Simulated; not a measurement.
**LiF (Fm-3m): V_F-H, q = 0**

Aim: the structure, spin and electronic states of V_F-H in LiF (Fm-3m) with charge 0. The model is a cell of 54 host atoms with 1 F taken out and 1 H put in.

Main program and level: unnamed code; plane-wave PAW DFT, PBEsol; relaxation and single points of a defect supercell.

## Step 1: The starting structure

The cell holds 54 atoms: 27 Li, 26 F and 1 H. Its edges and angles: a = 8.499 Å, b = 8.499 Å, c = 8.499 Å, α = 60.0°, β = 60.0°, γ = 60.0°. It derives from LiF (space group Fm-3m). Nearest the centre at fractional (0.500, 0.500, 0.500): H54 at 0.34 Å, Li28 at 2.00 Å, Li34 at 2.00 Å, Li32 at 2.00 Å, Li44 at 2.00 Å, Li46 at 2.00 Å, Li50 at 2.00 Å, F12 at 2.83 Å.

Coordinates:

```xyz
54
Lattice="0.0000 6.0099 6.0099 6.0099 0.0000 6.0099 6.0099 6.0099 0.0000" Properties=species:S:1:pos:R:3 pbc="T T T"
Li    0.0000    0.0000    0.0000
F     2.0033    2.0033    2.0033
Li    2.0033    2.0033    0.0000
F     4.0066    4.0066    2.0033
Li    4.0066    4.0066    0.0000
F     6.0099    6.0099    2.0033
Li    2.0033    0.0000    2.0033
F     4.0066    2.0033    4.0066
Li    4.0066    2.0033    2.0033
F     6.0099    4.0066    4.0066
Li    6.0099    4.0066    2.0033
F     8.0132    6.0099    4.0066
Li    4.0066    0.0000    4.0066
F     6.0099    2.0033    6.0099
Li    6.0099    2.0033    4.0066
F     8.0132    4.0066    6.0099
Li    8.0132    4.0066    4.0066
F    10.0165    6.0099    6.0099
Li    0.0000    2.0033    2.0033
F     2.0033    4.0066    4.0066
Li    2.0033    4.0066    2.0033
F     4.0066    6.0099    4.0066
Li    4.0066    6.0099    2.0033
F     6.0099    8.0132    4.0066
Li    2.0033    2.0033    4.0066
F     4.0066    4.0066    6.0099
Li    4.0066    4.0066    4.0066
Li    6.0099    6.0099    4.0066
F     8.0132    8.0132    6.0099
Li    4.0066    2.0033    6.0099
F     6.0099    4.0066    8.0132
Li    6.0099    4.0066    6.0099
F     8.0132    6.0099    8.0132
Li    8.0132    6.0099    6.0099
F    10.0165    8.0132    8.0132
Li    0.0000    4.0066    4.0066
F     2.0033    6.0099    6.0099
Li    2.0033    6.0099    4.0066
F     4.0066    8.0132    6.0099
Li    4.0066    8.0132    4.0066
F     6.0099   10.0165    6.0099
Li    2.0033    4.0066    6.0099
F     4.0066    6.0099    8.0132
Li    4.0066    6.0099    6.0099
F     6.0099    8.0132    8.0132
Li    6.0099    8.0132    6.0099
F     8.0132   10.0165    8.0132
Li    4.0066    4.0066    8.0132
F     6.0099    6.0099   10.0165
Li    6.0099    6.0099    8.0132
F     8.0132    8.0132   10.0165
Li    8.0132    8.0132    8.0132
F    10.0165   10.0165   10.0165
H     6.0099    6.3452    6.0099
```

The host's dielectric constants go in as inputs: 2.09 for the electrons alone, 9.46 with the ions, from a response run on this crystal (DFPT, PBEsol) at that run's own cell.

The cell's shortest repeat is 8.5 Å.

The total moment is held at 2 μB.

## Step 2: Relaxing the atoms, PBEsol

Each atom starts 0.05 Å or so off its site in a random direction: a symmetric start keeps its symmetry, and would miss off-centre moves and Jahn–Teller distortions. Forces are taken at one point at (¼, ¼, ¼). The moment is locked at 2 μB to get this spin state; other moments, where tried, are runs of their own.

q0_M2.relax/input.yaml

```yaml
crystal:
  lattice:
    - [0.0, 2.00329385, 2.00329385]
    - [2.00329385, 0.0, 2.00329385]
    - [2.00329385, 2.00329385, 0.0]
  atoms:
    - { symbol: Li, position: [0.0, 0.0, 0.0] }
    - { symbol: F, position: [0.5, 0.5, 0.5] }
  supercell: [3, 3, 3]
  defects:
    - { vacancy: 27 }
    - { interstitial: { symbol: H, position: [0.527894, 0.472106, 0.527894] } }
basis:
  ecutwfc: 420
  xc_grid: 2
hamiltonian:
  xc: pbesol
  pseudopotentials: { kind: paw, paw: { folder: soft_1 }, xc_functional: pbe }
kpoints:
  mp_grid: { grid: [1, 1, 1], shift: [0.25, 0.25, 0.25] }
magnetization:
  spin_polarized: true
  initial_magnetization: 2
  spin_locking: { lock_magnetization: hard }
scf:
  occupations: { method: fixed }
  max_iter: 60
output:
  forces: true
  charged_corrections:
    epsilon: 2.09
    static_epsilon: 9.46
    defect_position: [0.5, 0.5, 0.5]
relax:
  f_tol: 0.02
  max_steps: 80
  random_displacement: { amplitude: 0.05, seed: 5176 }
checkpoint:
  write: "../q0_M2.relax.run"
  compress: false
  write_wavefunctions: true
  write_every: 100000
```

The run is started by

```bash
dft run input.yaml --threads 4 --pin off --max-ram 7536MiB --backend cpu --events-out ev --progress --plain --runs-dir out
```

Numbers of over 12 decimals in the logs are rounded to 6 here.

The log of the run:

```text
[... repeated set-up lines and file paths are left out, and long positions are rounded to six places ...]
Engine: dft, aarch64-unknown-linux-gnu
Pseudopotentials: kind: paw
Pseudopotential: Li, paw, valence charge 3, recommended cutoff 420 eV (normal), soft_1/Li.paw
Pseudopotential: F, paw, valence charge 7, recommended cutoff 420 eV (normal), soft_1/F.paw
Pseudopotential: H, paw, valence charge 1, recommended cutoff 420 eV (normal), soft_1/H.paw
Functional definition: PBEsol
  exchange = pbesol_x
  correlation = pbesol_c
Crystal: 54 atoms, lattice volume = 434.138 Å³
Basis set: ecut = 420 eV, 8441 PW (Γ), exchange–correlation on 120×120×120 points (8 copies of the dense FFT grid, shifted against one another)
Bands: 187, of which v1, the nominal top of the filled ones, is band 132 counted from 1 (131 counted from 0)
Symmetry: 1 space group operations
k-points: 1
Non-local potential: Li, projectors of the file, l = 0: 3, l = 1: 2, l = 2: 1
Non-local potential: F, projectors of the file, l = 0: 2, l = 1: 2, l = 2: 1
Non-local potential: H, projectors of the file, l = 0: 2, l = 1: 1
PAW form: soft (Blöchl's): semilocal exchange-correlation on the pseudo side does not see the compensation charge
PAW frozen core: F, regenerated for the run's functional, and the local potential with it (the file was generated under x = pbe(κ = 0.804, μ = 0.219515), c = pbe(β = 0.066725))
PAW one-centre angular grid: Li, 110 points (default); XC on 64 Gauss nodes
PAW one-centre angular grid: F, 110 points (default); XC on 64 Gauss nodes
PAW one-centre angular grid: H, 110 points (default); XC on 64 Gauss nodes
Initial density: superposition of atomic densities (chi_scale 0.1, normalization cell, long waves kept (reshape's long-wave potential 0.39 eV rms))
Starting moments: Σ|m| = 2 μB on 54 of 54 sites
Initial wavefunctions: pseudopotential atomic-orbital guess
Functional: x = pbesol(κ = 0.804, μ = 0.123457), c = pbesol(β = 0.046)
SCF iter   1: F=—  HF=-26381.766075 eV  |F-HF|=—  |Δ(HF+E_count)|=         —  Δρ=4.23e-2 (↑3.40e-2 ↓4.23e-2)  dr2=2.23e1  dr2_m=3.53e-1  M=2.000 μB ∫|m|=2.016 μB  β_m=0.30  ethr=3.10e-3  ⟨swp⟩=4.0  Hψ=1188  notcnv=0  defer=94
preconditioner: auto → Resta (q_TF=auto, 2.511 Å⁻¹)  ε∞=3.3  [insulator: Δε(μ)=0.079 eV  Ē_g=14.651 eV  n_scr=112 (ndim 8)  ℏωp=22.4 eV  f_vac=0.000  ε∞_Penn≈3.3]
spin=Collinear: Resta preconditioning applied to the charge; magnetization (m = ρ↑ − ρ↓) channel mixes plain (no charge-response kernel on spin).
SCF iter   2: F=—  HF=-26379.835276 eV  |F-HF|=—  |Δ(HF+E_count)|=    1.93e0  Δρ=2.77e-2 (↑2.12e-2 ↓2.77e-2)  dr2=8.66e0  dr2_m=2.02e-1  M=2.000 μB ∫|m|=2.012 μB  β_m=0.46  ethr=3.10e-3  ⟨swp⟩=2.0  Hψ=478  notcnv=0  defer=102
SCF iter   3: F=—  HF=-26381.754031 eV  |F-HF|=—  |Δ(HF+E_count)|=    1.92e0  Δρ=2.24e-2 (↑1.20e-2 ↓2.24e-2)  dr2=3.95e0  dr2_m=3.03e-1  M=2.000 μB ∫|m|=2.013 μB  β_m=0.45  ethr=3.10e-3  ⟨swp⟩=2.0  Hψ=524  notcnv=0  defer=97
SCF iter   4: F=—  HF=-26381.398588 eV  |F-HF|=—  |Δ(HF+E_count)|=   3.55e-1  Δρ=1.33e-2 (↑7.15e-3 ↓1.33e-2)  dr2=1.02e0  dr2_m=1.77e-1  M=2.000 μB ∫|m|=2.016 μB  β_m=0.72  ethr=1.50e-3  ⟨swp⟩=2.5  Hψ=340  notcnv=0  defer=105
SCF iter   5: F=—  HF=-26381.705624 eV  |F-HF|=—  |Δ(HF+E_count)|=   3.07e-1  Δρ=2.48e-3 (↑2.48e-3 ↓2.15e-3)  dr2=4.86e-2  dr2_m=5.89e-3  M=2.000 μB ∫|m|=2.022 μB  β_m=0.73  ethr=3.86e-4  ⟨swp⟩=2.5  Hψ=558  notcnv=0  defer=106
SCF iter   6: F=—  HF=-26381.713825 eV  |F-HF|=—  |Δ(HF+E_count)|=   8.20e-3  Δρ=1.18e-3 (↑1.18e-3 ↓1.01e-3)  dr2=1.26e-2  dr2_m=9.82e-4  M=2.000 μB ∫|m|=2.019 μB  β_m=0.80  ethr=1.84e-5  ⟨swp⟩=2.5  Hψ=565  notcnv=0  defer=106
SCF iter   7: F=—  HF=-26381.716177 eV  |F-HF|=—  |Δ(HF+E_count)|=   2.35e-3  Δρ=6.86e-4 (↑6.06e-4 ↓6.86e-4)  dr2=4.66e-3  dr2_m=9.75e-5  M=2.000 μB ∫|m|=2.016 μB  β_m=0.75  ethr=4.77e-6  ⟨swp⟩=2.5  Hψ=488  notcnv=0  defer=106
SCF iter   8: F=—  HF=-26381.716387 eV  |F-HF|=—  |Δ(HF+E_count)|=   2.10e-4  Δρ=2.55e-4 (↑1.24e-4 ↓2.55e-4)  dr2=4.36e-4  dr2_m=5.99e-5  M=2.000 μB ∫|m|=2.015 μB  β_m=0.82  ethr=1.77e-6  ⟨swp⟩=2.0  Hψ=559  notcnv=0  defer=106
SCF iter   9: F=—  HF=-26381.716489 eV  |F-HF|=—  |Δ(HF+E_count)|=   1.02e-4  Δρ=9.14e-5 (↑8.84e-5 ↓9.14e-5)  dr2=1.58e-4  dr2_m=1.56e-5  M=2.000 μB ∫|m|=2.014 μB  β_m=0.87  ethr=1.65e-7  ⟨swp⟩=2.0  Hψ=442  notcnv=0  defer=106
SCF iter  10: F=—  HF=-26381.716489 eV  |F-HF|=—  |Δ(HF+E_count)|=   9.32e-7  Δρ=6.45e-5 (↑5.85e-5 ↓6.45e-5)  dr2=7.32e-5  dr2_m=3.22e-6  M=2.000 μB ∫|m|=2.014 μB  β_m=0.93  ethr=5.99e-8  ⟨swp⟩=2.0  Hψ=432  notcnv=0  defer=106
SCF iter  11: F=—  HF=-26381.716486 eV  |F-HF|=—  |Δ(HF+E_count)|=   3.00e-6  Δρ=4.52e-5 (↑4.50e-5 ↓4.52e-5)  dr2=2.32e-5  dr2_m=2.24e-7  M=2.000 μB ∫|m|=2.014 μB  β_m=0.83  ethr=2.77e-8  ⟨swp⟩=2.0  Hψ=470  notcnv=0  defer=106
SCF iter  12: F=—  HF=-26381.716480 eV  |F-HF|=—  |Δ(HF+E_count)|=   5.33e-6  Δρ=1.37e-5 (↑1.37e-5 ↓6.92e-6)  dr2=1.36e-6  dr2_m=2.43e-7  M=2.000 μB ∫|m|=2.014 μB  β_m=0.91  ethr=3.79e-9  ⟨swp⟩=3.5  Hψ=805  notcnv=0
SCF iter  13: F=-26381.716481 eV  HF=-26381.716481 eV  |F-HF|=1.18e-7  |Δ(HF+E_count)|=   6.40e-7  Δρ=6.40e-6 (↑6.40e-6 ↓4.20e-6)  dr2=3.76e-7  dr2_m=3.63e-8  M=2.000 μB ∫|m|=2.014 μB  ethr=5.17e-10  ⟨swp⟩=3.0  Hψ=648  notcnv=0
SCF 1 converged in 13 iterations: F = -26381.716481 eV  dr2 = 3.76e-7
  greatest PAW one-centre occupation: 1.000 electrons in one spin orbital (limit 2), on the Li atom at site 45 (counted from 0), in its partial waves of l = 0
relax step   1: F+E_penalty+E_count = -26381.71648071 eV  Δ(F+E_penalty+E_count) = +0.000e0 eV  max|allowed force component| = 1.982e0 eV/Å  Δτ_max = 0.0000 Å  (13 SCF iters, dr2 threshold 1.00e-5 eV, accepted)
[... the SCF cycles and remarks between the steps are left out from here to the last step ...]
relax step   2: F+E_penalty+E_count = -26382.58868699 eV  Δ(F+E_penalty+E_count) = -8.722e-1 eV  max|allowed force component| = 1.205e0 eV/Å  Δτ_max = 0.1951 Å  (6 SCF iters, dr2 threshold 1.00e-4 eV, accepted)
relax step   3: F+E_penalty+E_count = -26383.11388351 eV  Δ(F+E_penalty+E_count) = -5.252e-1 eV  max|allowed force component| = 5.823e-1 eV/Å  Δτ_max = 0.1952 Å  (6 SCF iters, dr2 threshold 9.07e-5 eV, accepted)
relax step   4: F+E_penalty+E_count = -26383.36758883 eV  Δ(F+E_penalty+E_count) = -2.537e-1 eV  max|allowed force component| = 4.320e-1 eV/Å  Δτ_max = 0.1959 Å  (6 SCF iters, dr2 threshold 7.92e-5 eV, accepted)
relax step   5: F+E_penalty+E_count = -26383.54048416 eV  Δ(F+E_penalty+E_count) = -1.729e-1 eV  max|allowed force component| = 4.446e-1 eV/Å  Δτ_max = 0.1954 Å  (6 SCF iters, dr2 threshold 4.36e-5 eV, accepted)
relax step   6: F+E_penalty+E_count = -26383.71097688 eV  Δ(F+E_penalty+E_count) = -1.705e-1 eV  max|allowed force component| = 4.220e-1 eV/Å  Δτ_max = 0.1961 Å  (6 SCF iters, dr2 threshold 1.00e-4 eV, accepted)
relax step   7: F+E_penalty+E_count = -26383.87869472 eV  Δ(F+E_penalty+E_count) = -1.677e-1 eV  max|allowed force component| = 3.455e-1 eV/Å  Δτ_max = 0.1958 Å  (6 SCF iters, dr2 threshold 1.00e-4 eV, accepted)
relax step   8: F+E_penalty+E_count = -26384.02408963 eV  Δ(F+E_penalty+E_count) = -1.454e-1 eV  max|allowed force component| = 2.361e-1 eV/Å  Δτ_max = 0.1954 Å  (6 SCF iters, dr2 threshold 8.00e-5 eV, accepted)
relax step   9: F+E_penalty+E_count = -26384.12604854 eV  Δ(F+E_penalty+E_count) = -1.020e-1 eV  max|allowed force component| = 1.533e-1 eV/Å  Δτ_max = 0.2000 Å  (6 SCF iters, dr2 threshold 2.60e-5 eV, accepted)
relax step  10: F+E_penalty+E_count = -26384.16623991 eV  Δ(F+E_penalty+E_count) = -4.019e-2 eV  max|allowed force component| = 5.791e-2 eV/Å  Δτ_max = 0.1599 Å  (6 SCF iters, dr2 threshold 9.90e-6 eV, accepted)
relax step  11: F+E_penalty+E_count = -26384.16946856 eV  Δ(F+E_penalty+E_count) = -3.229e-3 eV  max|allowed force component| = 1.438e-2 eV/Å  Δτ_max = 0.0406 Å  (6 SCF iters, dr2 threshold 4.79e-7 eV, accepted)
iter 1 solved again at ethr=6.34e-11 eV; its pass at ethr=3.10e-3 eV (dr2=1.67e-7 eV) is discarded
SCF iter   1: F=—  HF=-26384.169469 eV  |F-HF|=—  |Δ(HF+E_count)|=         —  Δρ=4.18e-6 (↑4.03e-6 ↓4.18e-6)  dr2=1.68e-7  dr2_m=3.12e-9  M=2.000 μB ∫|m|=2.038 μB  β_m=0.30  ethr=6.34e-11  ⟨swp⟩=1.0  Hψ=872  notcnv=0  defer=96
iter 2 did not close the SCF: its close was put off for a magnetic moment that had not settled (scf_convergence_deferred on its scf_iter line)
SCF iter   2: F=-26384.169469 eV  HF=-26384.169469 eV  |F-HF|=5.96e-9  |Δ(HF+E_count)|=   3.01e-8  Δρ=1.67e-6 (↑1.60e-6 ↓1.67e-6)  dr2=3.19e-8  dr2_m=1.88e-9  M=2.000 μB ∫|m|=2.038 μB  β_m=0.39  ethr=3.79e-11  ⟨swp⟩=1.0  Hψ=818  notcnv=0
SCF iter   3: F=-26384.169469 eV  HF=-26384.169469 eV  |F-HF|=2.58e-9  |Δ(HF+E_count)|=   3.18e-9  Δρ=7.21e-7 (↑6.52e-7 ↓7.21e-7)  dr2=7.16e-9  dr2_m=6.73e-10  M=2.000 μB ∫|m|=2.038 μB  ethr=1.21e-11  ⟨swp⟩=1.0  Hψ=818  notcnv=0
SCF 12 converged in 3 iterations: F = -26384.169469 eV  dr2 = 7.16e-9
relax step  12: F+E_penalty+E_count = -26384.16946865 eV  Δ(F+E_penalty+E_count) = -9.263e-8 eV  max|allowed force component| = 1.440e-2 eV/Å  Δτ_max = 0.0000 Å  (3 SCF iters, accepted)
NSCF: frozen V_eff on 1 k-points
the band table was solved once a step of the walk had ended and its energy, with any forces and stress, was formed, with the checks that follow a solve (1771 applications of the Hamiltonian). They found nothing against the state; [...]
SCF converged after 3 iterations
Magnetization: 2.0000 μB (133.0000 up, 131.0000 down)
Absolute magnetization: 2.0372 μB (∫|ρ↑−ρ↓|, with the PAW one-centre terms)
Spin contamination: 0.0023 ħ² per cell (⟨S²⟩ above its minimum at these occupations)
Per-site moments (μB) at R_I (Å): [(9.236046214642573e-5, 0.824176), (0.000100799, 0.819211), (0.000722651, 0.821306), [... 51 left out ...]
Free energy (F): -26384.169469 eV
Harris-Foulkes:  -26384.169469 eV  (|F-HF|=2.58e-9)
Internal energy: -26384.169469 eV  (E = F + TS)
E sigma→0 (E₀):  -26384.169469 eV
Fermi energy:    6.768160 (↑ 7.343186, ↓ 0.857080) eV
--- Per-component energies (eV) ---
  E_band       = -3136.406356
  E_kinetic    = 5643.965339
  E_local      = -17548.871532  (includes V_loc(G=0)·N_el)
  E_nonlocal   = 1754.165617
  E_hartree    = 6132.079039
  E_xc         = -2250.983347
  E_vxc        = -2908.295724  (∫ρ·V_xc dr)
  E_paw        = -5767.221480  (= ΣΔE_a)
  E_vpaw       = -2341.552857  (= ΣTr[D̂ρ^β])
  E_aug_tail   = 0.024815  (compensation charges beyond the density's cutoff)
  E_ewald      = -14348.431429
  E_core_change = 1.103509  (= ΣΔE_core)
  E_smearing   = -0.000000  (= −TS)
  E_closure    = 0.000000  (closes the sum)
  Σ components = -26384.169469   (vs F -26384.169469, Δ=0.00e0)
--- Forces (eV/Å), atoms counted from 1 ---
  atom   1  Li    -0.00132131    -0.00094058    -0.00132055
  atom   2  F      0.00071429     0.00139201     0.00080140
  [... 7 atoms left out ...]
  atom  10  F     -0.00051579     0.00109948     0.00097694
  [... 13 atoms left out ...]
  atom  24  F     -0.00020887     0.00146691    -0.00069191
  [... 3 atoms left out ...]
  atom  28  Li    -0.00156850    -0.00160661    -0.00436099
  [... 2 atoms left out ...]
  atom  31  F     -0.00003286     0.00029640     0.00069147
  atom  32  Li    -0.00158552    -0.00402947    -0.00151817
  [... 1 atom left out ...]
  atom  34  Li    -0.00918341     0.01068992     0.01055871
  [... 9 atoms left out ...]
  atom  44  Li    -0.00422047    -0.00177430    -0.00157116
  [... 1 atom left out ...]
  atom  46  Li     0.01130318    -0.01008819     0.01102282
  [... 3 atoms left out ...]
  atom  50  Li     0.01058587     0.01046463    -0.00920798
  [... 3 atoms left out ...]
  atom  54  H      0.00794011     0.00564114     0.00805244
  max |Σ_I F_I| component: 4.20e-5 eV/Å
--- Band table (eV) ---
  k-point 0 ↑: bands = ["-39.4216", "-39.4060", "-39.3974", "-39.3968", [... 179 left out ...] "18.2119", "18.7168", "18.7949", "18.8000"]
  k-point 0 ↓: bands = ["-39.3969", "-39.3720", "-39.3625", "-39.3620", [... 179 left out ...] "18.3864", "18.8554", "19.0666", "19.0697"]
--- Relaxed structure (12 steps of the walk, 12 accepted, 0 SCFs on fresh bases) ---
  F+E_penalty+E_count = -26384.16946865 eV   max|allowed force component| = 1.440e-2 eV/Å
  atoms:
    - { symbol: Li, position: [-0.001418, -0.002366, -0.001409] }
    - { symbol: F, position: [0.164822, 0.163797, 0.164826] }
    [... 7 atoms left out ...]
    - { symbol: F, position: [0.164214, 0.498034, 0.499042] }
    [... 13 atoms left out ...]
    - { symbol: F, position: [0.498658, 0.162169, 0.833726] }
    [... 3 atoms left out ...]
    - { symbol: Li, position: [0.329032, 0.328035, 0.666312] }
    [... 2 atoms left out ...]
    - { symbol: F, position: [0.498661, 0.832708, 0.163206] }
    - { symbol: Li, position: [0.329061, 0.665281, 0.329063] }
    [... 1 atom left out ...]
    - { symbol: Li, position: [0.319708, 0.670024, 0.671134] }
    [... 9 atoms left out ...]
    - { symbol: Li, position: [0.666321, 0.328025, 0.329031] }
    [... 1 atom left out ...]
    - { symbol: Li, position: [0.671173, 0.318301, 0.671149] }
    [... 3 atoms left out ...]
    - { symbol: Li, position: [0.671147, 0.670012, 0.319707] }
    [... 3 atoms left out ...]
    - { symbol: H, position: [0.592404, 0.590412, 0.592371] }
```

The job ended after 68 s (4 threads of Arm Neoverse V2, shared host; peak memory 1.2 GiB; 4.4 min of CPU time).

Step by step:

```
step  energy less that of the first step (eV)  largest force component (eV/Å)
   1                                   0.0000                          1.9816
   2                                  -0.8722                          1.2049
   3                                  -1.3974                          0.5823
   4                                  -1.6511                          0.4320
   5                                  -1.8240                          0.4446
   6                                  -1.9945                          0.4220
   7                                  -2.1622                          0.3455
   8                                  -2.3076                          0.2361
   9                                  -2.4096                          0.1533
  10                                  -2.4498                          0.0579
  11                                  -2.4530                          0.0144
  12                                  -2.4530                          0.0144
```

The atoms that moved most (Å, from the sites as typed, ahead of the random displacement):

```
atom      dx      dy      dz  length
 H54   1.098   0.774   1.098   1.735
Li52   0.111   0.115   0.111   0.194
 F45  -0.150   0.067   0.062   0.175
 F29   0.062   0.066  -0.149   0.175
 F33   0.060  -0.141   0.060   0.164
Li46  -0.064   0.053  -0.064   0.105
Li50  -0.063  -0.056   0.046   0.096
Li34   0.046  -0.056  -0.063   0.096
```

The largest force component ends at 0.0144 eV/Å, within the tolerance of 0.02 eV/Å. The energy fell by 2.45 eV, counted from the randomly displaced start.

The atoms nearest to the centre after the run:

| atom | distance (Å) |
| --- | --- |
| H54 | 1.910 |
| Li34 | 2.052 |
| Li50 | 2.052 |
| Li32 | 2.055 |
| Li46 | 2.059 |
| Li28 | 2.061 |
| Li44 | 2.062 |
| F31 | 2.845 |
| F16 | 2.845 |
| F43 | 2.850 |
| F12 | 2.850 |
| F39 | 2.854 |
| F24 | 2.854 |
| F26 | 2.866 |
| F10 | 2.866 |
| F22 | 2.871 |

Neighbours of the added atoms: H54: Li52 1.76, F45 1.85, F29 1.85 Å.

(Continued in part 2 of 2.)

[Logs are printed without paths, hosts, clocks, repeated set-up lines and the standing remarks that a program may print on its own settings, such as how far it seeks lower states.]

[Hosts, paths, dates, database ids (printed as entryN), source tags and the programs' standing remarks are cut or masked in the printed files.]

[A defect's name tells the site on which it was built; relaxed atoms can leave that site.]

[For some hosts the program warned that the k-mesh of the response run may be too coarse for force constants and the static dielectric constant; such warnings are not shown here.]
